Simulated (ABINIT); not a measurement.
# AgBr (Fm-3m): G0W0 on several meshes in ABINIT, part 2 of 2

How does the mesh move the gap of AgBr (Fm-3m)?

ABINIT 10.8.3; LDA and many-body steps on it, plane waves. Known limits of the many-body steps: not at the basis limit; d shell near the gap, gap tends to lie low; no spin-orbit coupling; coarse k mesh.

So far. Step 4 (4×4×4): The gap on the mesh goes from 0.37 eV to 1.65 eV, a correction of +1.27 eV. Step 5 (Empty states on the mesh, 6×6×6 mesh, 76 bands): On this mesh the gap is 0.374 eV.

The database entry behind the starting cell differs from later determinations by our own check (about 0.6 % short of the room-temperature cell), so it need not match the best structure at ambient conditions.

## (7) 6×6×6

This step: G0W0 on LDA, plane waves, norm-conserving pseudopotentials.

Contents of run.abi:

```
acell 3*1.0 Angstrom
rprim 
  -0.000000000000 2.870150000000 2.870150000000
  2.870150000000 0.000000000000 2.870150000000
  2.870150000000 2.870150000000 0.000000000000
ntypat 2
znucl 47 35
natom 2
typat 1 2
xred 
  0.000000000000 0.000000000000 0.000000000000
  0.500000000000 0.500000000000 0.500000000000
pp_dirpath "pseudos"
pseudos "Ag.upf, Br.upf"
ecut 39
ngkpt 6 6 6
nshiftk 1
shiftk 0 0 0
kptopt 1
chksymbreak 0
istwfk *1
occopt 1
irdwfk 1
optdriver 4
nband 70
gwcalctyp 0
ecutsigx 39
symsigma 1
nkptgw 2
kptgw 
  0.5000000000 0.0000000000 0.0000000000
  0.0000000000 0.0000000000 0.0000000000
bdgw 
  12 15
  11 17
ecuteps 5.2
irdscr 1
ppmodel 1
indata_prefix "in"
outdata_prefix "out"
tmpdata_prefix "tmp"
```

Command:

```sh
OMP_NUM_THREADS=1 mpirun -n 4 abinit run.abi > log
```

Numbers of over 12 decimals in the logs are rounded to 6 here.

The log of the run:

```text
.Version 10.8.3 of ABINIT. v10.8.2 released Aug 2026.

 Symmetries : space group Fm -3 m (#225); Bravais cF (face-center cubic)
[... echo of the input left out ...]
== DATASET  1 ==================================================================
-   mpi_nproc: 4, omp_nthreads: 1 (-1 if OMP is not activated)

--- !DatasetInfo
iteration_state: {dtset: 1, }
dimensions: {natom: 2, nkpt: 16, mband: 70, nsppol: 1, nspinor: 1, nspden: 1, mpw: 3730, }
cutoff_energies: {ecut:  39.0, pawecutdg:  -1.0, }
electrons: {nelect:   2.60000000E+01, charge:   0.00000000E+00, occopt:   1.00000000E+00, tsmear:   1.00000000E-02, }

 SIGMA: Calculation of the GW corrections

 Based on a program developped by R.W. Godby, V. Olevano, G. Onida, and L. Reining.
 Incorporated in ABINIT by V. Olevano, G.-M. Rignanese, and M. Torrent.
.Using double precision arithmetic ; gwpc =  8

[... cell and pseudopotentials left out ...]
--------------------------------------------------------------------------------

 ==== K-mesh for the wavefunctions ====
 Number of points in the irreducible wedge :    16
[... list of points left out ...]
 Together with 48 symmetry operations and time-reversal symmetry
 yields   216 points in the full Brillouin Zone.

 ==== Q-mesh for screening function ====
 Number of points in the irreducible wedge :    16
[... list of points left out ...]
 Together with 48 symmetry operations and time-reversal symmetry
 yields   216 points in the full Brillouin Zone.

 vcoul_init : cutoff-mode = AUXILIARY_FUNCTION
 q-points for optical limit:   1
     1)      0.000010    0.000020    0.000030
 setmesh: FFT mesh size selected  =    45x   45x   45
          total number of points  =        91125

 Number of electrons calculated from density =   26.0000; Expected =   26.0000
[...]
number of omega for Sigma on real axis              0
 max omega for Sigma on real axis  [eV]           0.00
 zcut for avoiding poles [eV]                     0.10

 EPSILON^-1 parameters (SCR file):
 dimension of the eps^-1 matrix on file            169
 dimension of the eps^-1 matrix used               169
 number of plane-waves for wavefunctions          3719
 number of bands                                    70
 number of q-points in IBZ                          16
 number of frequencies                               2
 number of real frequencies                          1
 number of imag frequencies                          1

 matrix elements of self-energy operator (all in [eV])

 Perturbative Calculation

--- !SelfEnergy_ee
iteration_state: {dtset: 1, }
kpoint     : [   0.500,    0.000,    0.000, ]
spin       : 1
KS_gap     :    3.498
QP_gap     :    4.625
Delta_QP_KS:    1.127
data: !SigmaeeData |
     Band     E0 <VxcDFT>   SigX SigC(E0)      Z dSigC/dE  Sig(E)    E-E0       E
       12   4.680 -19.529 -23.854   3.615   0.796  -0.256 -20.094  -0.566   4.114
       13   4.680 -19.529 -23.854   3.615   0.796  -0.256 -20.094  -0.566   4.114
       14   8.177  -9.328  -4.947  -3.705   0.831  -0.204  -8.767   0.561   8.739
[...]
--- !SelfEnergy_ee
iteration_state: {dtset: 1, }
kpoint     : [   0.000,    0.000,    0.000, ]
spin       : 1
KS_gap     :    2.306
QP_gap     :    3.688
Delta_QP_KS:    1.382
data: !SigmaeeData |
     Band     E0 <VxcDFT>   SigX SigC(E0)      Z dSigC/dE  Sig(E)    E-E0       E
[...]
16  14.535 -11.725  -6.622  -4.201   0.816  -0.225 -10.989   0.736  15.271
       17  14.535 -11.725  -6.622  -4.201   0.816  -0.225 -10.989   0.736  15.271

== END DATASET(S) ==============================================================
================================================================================

 -outvars: echo values of variables after computation  --------
           etotal      0.0000000000E+00
            nband          70
             nkpt          16
          spgroup         225
 [... the other variables as echoed above ...]

 Calculation completed.
```

This step gave:

```
G0W0 gap on the points computed              : 1.651 eV
starting gap on the mesh                     : 0.3742 eV
k of the valence top                         : 0.5, 0, 0
k of the conduction bottom                   : 0, 0, 0
Z at the valence top                         : 0.796
Z at the conduction bottom                   : 0.825
least direct G0W0 gap on the computed points : 3.688 eV
```

Against G0W0 in ABINIT (4×4×4 mesh, 70 bands, screening to 141.5 eV, Godby-Needs plasmon pole), the gap moves by +0.003 eV.

## (8) Side by side

| run | mesh | bands | screening cutoff (eV) | DFT gap (eV) | gap on the mesh (eV) | direct (eV) | ε∞ used |
| --- | --- | --- | --- | --- | --- | --- | --- |
| 4×4×4 | 4×4×4 | 70 | 141.5 | 0.374 | 1.648 | 3.686 | 7.75 |
| 6×6×6 | 6×6×6 | 70 | 141.5 | 0.374 | 1.651 | 3.688 | 6.67 |

## (9) Outcome

```yaml
4x4x4: 1.648 eV
6x6x6: 1.651 eV
known_limits: not at the basis limit; d shell near the gap, gap tends to lie low; no spin-orbit coupling; coarse k mesh
```

What this shows: 6×6×6: +0.003 eV against 4×4×4. Bands and cutoff are finite, so the gap is not at the basis limit. The miss can reach some tenths of an eV and take either sign; the mesh is an error of its own. In the G0W0 runs levels were corrected at 2 k points alone, so a gap called «on the mesh» is the least over those, and an edge elsewhere would be missed. The 4×4×4 mesh is coarse for this cell, which bears on the long-range parts of exchange and screening. A d shell, filled or nearly so, lies near the gap. One-shot GW converges very slowly in bands there, not always from below, and on a semilocal start the gap tends to come out low; starts rich in exact exchange can overshoot instead. The many-body steps are scalar-relativistic: spin-orbit coupling is not in them.

[Paths, hosts, dates, memory and timing lines, banners, echoed tables and standing remarks are left out of the program output.]

[Logs are printed without paths, hosts, clocks, repeated set-up lines and the standing remarks that a program may print on its own settings, such as how far it seeks lower states.]

[Runs of the session that timed out or met a known fault of the program may be left out.]

[Hosts, paths, dates, database ids (printed as entryN), source tags and the programs' standing remarks are cut or masked in the printed files.]

[G0W0 gaps are taken among the corrected bands and points alone; a level outside them can change the order at an edge.]

[Where the unnamed code stands beside ABINIT at settings called matched, ABINIT's density can come from a denser mesh and the files from another edition; pairs whose starting gaps differed by over 0.03 eV were left out, so agreement reads better than it is.]
